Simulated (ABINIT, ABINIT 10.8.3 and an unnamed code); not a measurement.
# Excitons of MgH2 (P4_2/mnm) on ever denser meshes

Aim: follow the lowest exciton of MgH2 (P4_2/mnm) as the mesh is refined.

Main program and level: ABINIT 10.8.3 and the unnamed code; PBE and many-body steps on it, plane waves.

### Step 1. The starting structure

It takes space group P4_2/mnm (No. 136, tetragonal). Conventional cell: a = 4.517 Å, b = 4.517 Å, c = 3.020 Å, α = 90.00°, β = 90.00°, γ = 90.00°. Nearest to Mg lie 6 H at 1.95 Å. Nearest to H lie 3 Mg at 1.95 Å. Farther neighbours are not listed.

The cell and positions come from the Crystallography Open Database and are kept as given unless a step says otherwise.

### Step 2. Empty states on the mesh, 4×4×4 mesh, 105 bands

This step: ABINIT 10.8.3; DFT, PBE, plane waves, norm-conserving pseudopotentials.

The sums over transitions need many empty states on a uniform mesh; this step solves for them.

Contents of run.abi:

```
acell 3*1.0 Angstrom
rprim 
  4.516800000000 0.000000000000 0.000000000000
  0.000000000000 4.516800000000 0.000000000000
  0.000000000000 0.000000000000 3.020500000000
ntypat 2
znucl 12 1
natom 6
typat 1 1 2 2 2 2
xred 
  0.000000000000 0.000000000000 0.000000000000
  0.500000000000 0.500000000000 0.500000000000
  0.306000000000 0.306000000000 0.000000000000
  0.194000000000 0.806000000000 0.500000000000
  0.694000000000 0.694000000000 0.000000000000
  0.806000000000 0.194000000000 0.500000000000
pp_dirpath "pseudos"
pseudos "Mg.upf, H.upf"
ecut 38
ngkpt 4 4 4
nshiftk 1
shiftk 0 0 0
kptopt 1
chksymbreak 0
iscf -2
irdden 1
istwfk *1
nband 105
nbdbuf 8
tolwfr 1e-09
nstep 60
prtvol 0
indata_prefix "in"
outdata_prefix "out"
tmpdata_prefix "tmp"
```

Launch:

```bash
> OMP_NUM_THREADS=1 mpirun -n 8 abinit run.abi > log
```

Numbers of over 12 decimals in the logs are rounded to 6 here.

The program printed:

```text
.Version 10.8.3 of ABINIT. v10.8.2 released Aug 2026.

 Symmetries : space group P4_2/m n m (#136); Bravais tP (primitive tetrag.)
[... echo of the input left out ...]
== DATASET  1 ==================================================================
-   mpi_nproc: 8, omp_nthreads: 1 (-1 if OMP is not activated)

--- !DatasetInfo
iteration_state: {dtset: 1, }
dimensions: {natom: 6, nkpt: 18, mband: 105, nsppol: 1, nspinor: 1, nspden: 1, mpw: 4696, }
cutoff_energies: {ecut:  38.0, pawecutdg:  -1.0, }
[...]
2.37187    2.43689    2.46175    2.46175    2.47988    2.49335    2.50026    2.50371
   2.50371    2.50938    2.50938    2.59618    2.59622    2.60682    2.61692    2.61997
   2.63346
 prteigrs : prtvol=0 or 1, do not print more k-points.

== END DATASET(S) ==============================================================
================================================================================

 -outvars: echo values of variables after computation  --------
            nband         105
             nkpt          18
          spgroup         136
 [... the other variables as echoed above ...]

 Calculation completed.
```

Elapsed: 32 s, on 8 MPI ranks of Arm Neoverse V1, shared host; peak memory 0.63 GiB; 4.2 min of CPU time.

Numbers from this step:

```
gap                                                           : 3.895 eV
k of the valence top                                          : 0.25, 0, 0
k of the conduction bottom                                    : 0.5, 0.5, 0.5
least direct gap                                              : 4.666 eV
k points computed                                             : 18
lowest point of the top converged band, above the valence top : 62.7255 eV
```

On this mesh the gap is 3.895 eV.

The density comes from a self-consistent run that is not shown.

### Step 3. Screening, 4×4×4 mesh, 97 bands, screening to 119.7 eV

The RPA dielectric matrix is built and inverted for each q.

This step: RPA screening on PBE, plane waves, norm-conserving pseudopotentials.

run.abi, as its differences from that of step 2:

```diff
@@ -24,10 +24,11 @@
 chksymbreak 0
-iscf -2
-irdden 1
 istwfk *1
-nband 105
-nbdbuf 8
-tolwfr 1e-09
-nstep 60
-prtvol 0
+occopt 1
+irdwfk 1
+optdriver 3
+nband 97
+ecuteps 4.4
+inclvkb 2
+awtr 1
+symchi 1
 indata_prefix "in"
```

The program printed:

```text
.Version 10.8.3 of ABINIT. v10.8.2 released Aug 2026.

 Symmetries : space group P4_2/m n m (#136); Bravais tP (primitive tetrag.)
[... echo of the input left out ...]
== DATASET  1 ==================================================================
-   mpi_nproc: 8, omp_nthreads: 1 (-1 if OMP is not activated)

--- !DatasetInfo
iteration_state: {dtset: 1, }
dimensions: {natom: 6, nkpt: 18, mband: 97, nsppol: 1, nspinor: 1, nspden: 1, mpw: 4696, }
cutoff_energies: {ecut:  38.0, pawecutdg:  -1.0, }
[...]
--------------------------------------------------------------------------------
[... chi0 elements left out ...]
 For q-point:  0.000010 0.000020 0.000030
  dielectric constant =   3.6542
  dielectric constant without local fields =   4.0547

  Average fulfillment of the sum rule on Im[epsilon] for q-point    1 :     52.34  [%]
[... wings left out ...]
  q-point number  2        q = ( 0.250000, 0.000000, 0.000000) [r.l.u.]
--------------------------------------------------------------------------------
[... chi0 elements left out ...]
  Average fulfillment of the sum rule on Im[epsilon] for q-point    2 :     59.57  [%]

 [... 16 further q-points ...]
```

Elapsed: 52 s, on 8 MPI ranks; peak memory 2 GiB; 7 min of CPU time.

This step gave:

* ε∞ with local fields, on this mesh, along the program's q direction: 3.654
* the same without local fields: 4.055
* plasma frequency: 23.17 eV
* plane waves in the screening matrix: 181

Local fields lower ε∞ by 10 %. On a Γ-centred mesh this coarse the value itself is usually too large, while a short band sum pulls it down.

### Step 4. Self-energy, 4×4×4 mesh, 97 bands, screening to 119.7 eV

The self-energy is evaluated for the states that the input lists, and the levels follow from it, in one-shot runs by the linearised quasiparticle equation.

This step: G0W0 on PBE, plane waves, norm-conserving pseudopotentials.

run.abi, as its differences from that of step 3:

```diff
@@ -27,8 +27,21 @@
 irdwfk 1
-optdriver 3
+optdriver 4
 nband 97
+gwcalctyp 0
+ecutsigx 38
+symsigma 1
+nkptgw 4
+kptgw 
+  0.2500000000 0.0000000000 0.0000000000
+  0.5000000000 0.5000000000 0.5000000000
+  0.2500000000 0.2500000000 0.5000000000
+  0.0000000000 0.0000000000 0.0000000000
+bdgw 
+  11 14
+  11 14
+  11 14
+  10 14
 ecuteps 4.4
-inclvkb 2
-awtr 1
-symchi 1
+irdscr 1
+ppmodel 1
 indata_prefix "in"
```

The program printed:

```text
.Version 10.8.3 of ABINIT. v10.8.2 released Aug 2026.

 Symmetries : space group P4_2/m n m (#136); Bravais tP (primitive tetrag.)
[... echo of the input left out ...]
== DATASET  1 ==================================================================
-   mpi_nproc: 8, omp_nthreads: 1 (-1 if OMP is not activated)

--- !DatasetInfo
iteration_state: {dtset: 1, }
dimensions: {natom: 6, nkpt: 18, mband: 97, nsppol: 1, nspinor: 1, nspden: 1, mpw: 4696, }
cutoff_energies: {ecut:  38.0, pawecutdg:  -1.0, }
[...]
Band     E0 <VxcDFT>   SigX SigC(E0)      Z dSigC/dE  Sig(E)    E-E0       E
[...]
13   5.207  -6.816  -2.910  -3.354   0.829  -0.206  -6.359   0.458   5.665
       14   5.547  -9.978  -5.729  -3.278   0.814  -0.228  -9.188   0.790   6.337

== END DATASET(S) ==============================================================
================================================================================

 -outvars: echo values of variables after computation  --------
           etotal      0.0000000000E+00
            nband          97
             nkpt          18
          spgroup         136
 [... the other variables as echoed above ...]

 Calculation completed.
```

Elapsed: 13 s, on 8 MPI ranks; peak memory 1.7 GiB; 1.8 min of CPU time.

Numbers from this step:

* G0W0 gap on the mesh: 5.868 eV
* starting gap on the mesh: 3.895 eV
* k of the valence top: 0.25, 0, 0
* k of the conduction bottom: 0.5, 0.5, 0.5
* least direct G0W0 gap on the computed points: 6.695 eV

The gap on the mesh goes from 3.90 eV to 5.87 eV, a correction of +1.97 eV.

The gap opens by 1.973 eV; the next steps shift the empty bands rigidly by 1.973 eV. The least direct G0W0 gap is 6.695 eV, so this shift leaves the direct transitions −0.06 eV off.

### Step 5. Excitons

Optical absorption needs the electron-hole interaction, solved here in a basis of vertical transitions on the mesh.

This step: Bethe-Salpeter equation on PBE with a scissors shift, plane waves, norm-conserving pseudopotentials.

run.abi, as its differences from that of step 4:

```diff
@@ -27,21 +27,17 @@
 irdwfk 1
-optdriver 4
-nband 97
-gwcalctyp 0
-ecutsigx 38
-symsigma 1
-nkptgw 4
-kptgw 
-  0.2500000000 0.0000000000 0.0000000000
-  0.5000000000 0.5000000000 0.5000000000
-  0.2500000000 0.2500000000 0.5000000000
-  0.0000000000 0.0000000000 0.0000000000
-bdgw 
-  11 14
-  11 14
-  11 14
-  10 14
-ecuteps 4.4
+optdriver 99
+bs_calctype 1
+mbpt_sciss 1.973 eV
+bs_loband 9
+nband 18
+bs_exchange_term 1
+bs_coulomb_term 11
+bs_coupling 0
+bs_algorithm 1
+bs_freq_mesh 0 13 0.1 eV
+zcut 0.15 eV
+ecuteps 4
+ecutwfn 19
+inclvkb 2
 irdscr 1
-ppmodel 1
 indata_prefix "in"
```

The program printed:

```text
.Version 10.8.3 of ABINIT. v10.8.2 released Aug 2026.

 Symmetries : space group P4_2/m n m (#136); Bravais tP (primitive tetrag.)
[... echo of the input left out ...]
== DATASET  1 ==================================================================
-   mpi_nproc: 8, omp_nthreads: 1 (-1 if OMP is not activated)

--- !DatasetInfo
iteration_state: {dtset: 1, }
dimensions: {natom: 6, nkpt: 18, mband: 18, nsppol: 1, nspinor: 1, nspden: 1, mpw: 1663, }
cutoff_energies: {ecut:  19.0, pawecutdg:  -1.0, }
electrons: {nelect:   2.40000000E+01, charge:   0.00000000E+00, occopt:   1.00000000E+00, tsmear:   1.00000000E-02, }

 Exciton: Calculation of dielectric properties by solving the Bethe-Salpeter equation
 in frequency domain and reciprocal space on a transitions basis set.
 Based on a program developed by L. Reining, V. Olevano, F. Sottile,
 S. Albrecht, and G. Onida. Incorporated in ABINIT by M. Giantomassi.

.Using double precision arithmetic ; gwpc =  8

[... cell and pseudopotentials left out ...]
--------------------------------------------------------------------------------

 ==== K-mesh for the wavefunctions ====
 Number of points in the irreducible wedge :    18
[... list of points left out ...]
 Together with 16 symmetry operations and time-reversal symmetry
 yields    64 points in the full Brillouin Zone.

 ==== Q-mesh for the screening function ====
 Number of points in the irreducible wedge :    18
[... list of points left out ...]
 Together with 16 symmetry operations and time-reversal symmetry
 yields    64 points in the full Brillouin Zone.

 vcoul_init : cutoff-mode = AUXILIARY_FUNCTION
 q-points for optical limit:   1
     1)      0.000010    0.000020    0.000030
 setmesh: FFT mesh size selected  =    30x   30x   20
          total number of points  =        18000

 ==== Fundamental parameters for the solution of the Bethe-Salpeter equation: ====
 Algorithm: Direct diagonalization.
 Dimension of the v, W matrices,  npweps  = 161
 Cutoff for the wavefunctions,    npwwfn  = 1663
 Number of k-points in the IBZ,   nkibz   = 18
 Highest empty band included,     nband   = 18
 === Spin UP ===
 Number of resonant transitions          1536
 Lowest occupied state                   9
 Highest occupied state                  12
 Lowest unoccupied state                 13
 Highest unoccupied state                18
 Minimum frequency [eV]           Emin    =   0.00
 Maximum frequency [eV]           Emax    =  13.00
 Frequency step [eV]              dE      =   0.10
 Lorentzian broadening [eV]       eta     =   0.15
 RPA L0 with KS energies and KS wavefunctions
 Scissors operator energy [eV] =          1.97
 Local fields effects (v term) included
 Excitonic effects (W term) included
 Full W_GG' included
 W is read from an external SCR file
 Resonant-only calculation (Hermitian case)

 Calculating epsilon_Macro(q-->0,w), along the following directions:
 q = (  1.358469  0.000000  0.000000) [r.l.u.]
 q = (  0.000000  1.358469  0.000000) [r.l.u.]
 q = (  0.000000  0.000000  0.908443) [r.l.u.]
 q = (  1.358469  0.000000  0.000000) [r.l.u.]
 q = (  0.000000  1.358469  0.000000) [r.l.u.]
 q = (  0.000000  0.000000  0.908443) [r.l.u.]
 Number of electrons calculated from density =   23.9111; Expected =   24.0000
 average of density, n =  0.057499
 r_s =    1.6072
 omega_plasma =   23.1306 [eV]

. Writing resonant excitonic Hamiltonian on file out_BSR; file size=   0.02 [Gb].
 Direct diagonalization of the resonant excitonic Hamiltonian, Matrix size= 1536
. Using LAPACK sequential version.
 Excitonic eigenvalues in eV up to n=   32
   5.91924   5.95389   5.99775   6.00366   6.01747   6.03409   6.05654   6.05796
   6.12050   6.12551   6.12957   6.13257   6.18613   6.20148   6.20319   6.21048
   6.35776   6.38733   6.39212   6.43405   6.52836   6.53180   6.53416   6.55036
   6.55518   6.56010   6.56198   6.56719   6.56884   6.57597   6.58558   6.59102

 First excitonic eigenvalue=    5.92 [eV]
 Last  excitonic eigenvalue=   20.42 [eV]

 GW  direct gap       6.64  0.00 [eV]
 EXC direct gap       5.92  0.00 [eV]
 EXC binding energy   0.72  0.00 [eV]

 Excitonic eigenvalues up to the GW energy gap [eV]
  1 (  5.92  0.00)
  2 (  5.95  0.00)
  3 (  6.00  0.00)
  4 (  6.00  0.00)
  5 (  6.02  0.00)
  6 (  6.03  0.00)
[...]
35 (  6.60  0.00)
 36 (  6.60  0.00)
 37 (  6.60  0.00)

 Macroscopic dielectric function:
 omega [eV] <KS_RPA_nlf>  <GW_RPA_nlf>  <BSE>
   0.0000   3.8996   0.0000   3.2284   0.0000   3.6659   0.0000
   0.1000   3.9003   0.0021   3.2287   0.0009   3.6664   0.0016
   0.2000   3.9025   0.0043   3.2296   0.0019   3.6680   0.0032
   0.3000   3.9060   0.0064   3.2312   0.0028   3.6707   0.0048
   0.4000   3.9110   0.0086   3.2333   0.0037   3.6744   0.0064
   0.5000   3.9175   0.0108   3.2361   0.0047   3.6792   0.0080
   0.6000   3.9254   0.0131   3.2396   0.0056   3.6851   0.0097
   0.7000   3.9349   0.0154   3.2437   0.0066   3.6921   0.0114
   0.8000   3.9459   0.0177   3.2484   0.0076   3.7002   0.0131
   0.9000   3.9585   0.0201   3.2538   0.0086   3.7095   0.0148

 Writing KS-RPA macroscopic dielectric function without local fields to file: out_RPA_NLF_MDF
 Writing GW-RPA macroscopic dielectric function without local fields to file: out_GW_NLF_MDF
 Writing EXC Macroscopic dielectric function to file: out_EXC_MDF

== END DATASET(S) ==============================================================
================================================================================

 -outvars: echo values of variables after computation  --------
           etotal      0.0000000000E+00
            nband          18
             nkpt          18
          spgroup         136
 [... the other variables as echoed above ...]

 Calculation completed.
```

The job ended after 45 s (8 MPI ranks; peak memory 1.1 GiB).

This step gave:

```
direct gap of the transition levels                            : 6.638 eV
transitions in the window                                      : 1536
first strong exciton (over a fiftieth of the strongest listed) : 5.919 eV
lowest state                                                   : 5.919 eV
binding of the lowest state below the direct gap               : 0.7191 eV
Coulomb term of one mesh cell                                  : 0.7083 eV
```

The binding is 1.0 times the screened Coulomb term of one mesh cell (0.71 eV), so it is not shown settled.

The lowest state lies at 5.919 eV, 0.719 eV under the direct gap.

Lines within 3 meV are set at the lowest of them, and the highest group, which the list may cut short, is left out. Exciton lines, with heights relative to the strongest:

```csv
position (eV),lines merged,"oscillator strength, relative"
5.919,1,100
5.954,1,99
5.998,1,29
6.004,1,13
6.018,1,10
6.034,1,4.3
6.056,2,2.0
6.120,1,36
6.125,1,46
6.130,1,11
6.133,1,0.1
6.186,1,18
6.202,2,15
```

The ε₂ has structure finer than the step of the table below, so its rows give means over 0.5 eV, whole bins alone (the curve runs from 0 to 13 eV). Peaks (eV: height): BSE 6.80: 24.9; no electron-hole interaction 7.80: 13.9; Kohn-Sham, no shift 5.80: 13.4.

Mean over the three Cartesian directions of q; broadening 0.15 eV; transition window only. Limits: finite bands, cutoff and mesh; coarse k mesh; exciton not shown settled in the k mesh. ε₂ against photon energy; means over each step:

```
photon energy (eV)      BSE  no electron-hole interaction  Kohn-Sham, no shift
               0.5  0.00806                       0.00470               0.0109
               1.0   0.0166                       0.00962               0.0227
               1.5   0.0264                        0.0150               0.0366
               2.0   0.0381                        0.0211               0.0546
               2.5   0.0532                        0.0284               0.0796
               3.0   0.0738                        0.0376                0.119
               3.5    0.104                        0.0495                0.190
               4.0    0.152                        0.0659                0.374
               4.5    0.241                        0.0901                 1.63
               5.0    0.444                         0.129                 2.98
               5.5     1.35                         0.202                 5.55
               6.0     5.85                         0.399                 12.2
               6.5     10.2                          1.77                 10.3
               7.0     15.8                          2.99                 5.05
               7.5     6.90                          6.01                 4.91
               8.0     4.78                          12.2                 3.68
               8.5     2.82                          10.1                 3.00
               9.0     2.81                          4.87                 2.26
               9.5     1.93                          4.90                 2.06
              10.0     1.61                          3.63                 1.60
              10.5     1.29                          2.94                 1.24
              11.0     1.01                          2.24                0.612
              11.5    0.799                          2.06                0.784
              12.0    0.410                          1.58                0.541
              12.5    0.445                          1.19                0.335
```

(Part 1 of 3 ends here.)

[Paths, hosts, dates, memory and timing lines, banners, echoed tables and standing remarks are left out of the program output.]

[Logs are printed without paths, hosts, clocks, repeated set-up lines and the standing remarks that a program may print on its own settings, such as how far it seeks lower states.]

[Runs of the session that timed out or met a known fault of the program may be left out.]

[Hosts, paths, dates, database ids (printed as entryN), source tags and the programs' standing remarks are cut or masked in the printed files.]

[G0W0 gaps are taken among the corrected bands and points alone; a level outside them can change the order at an edge.]

[Where the unnamed code stands beside ABINIT at settings called matched, ABINIT's density can come from a denser mesh and the files from another edition; pairs whose starting gaps differed by over 0.03 eV were left out, so agreement reads better than it is.]
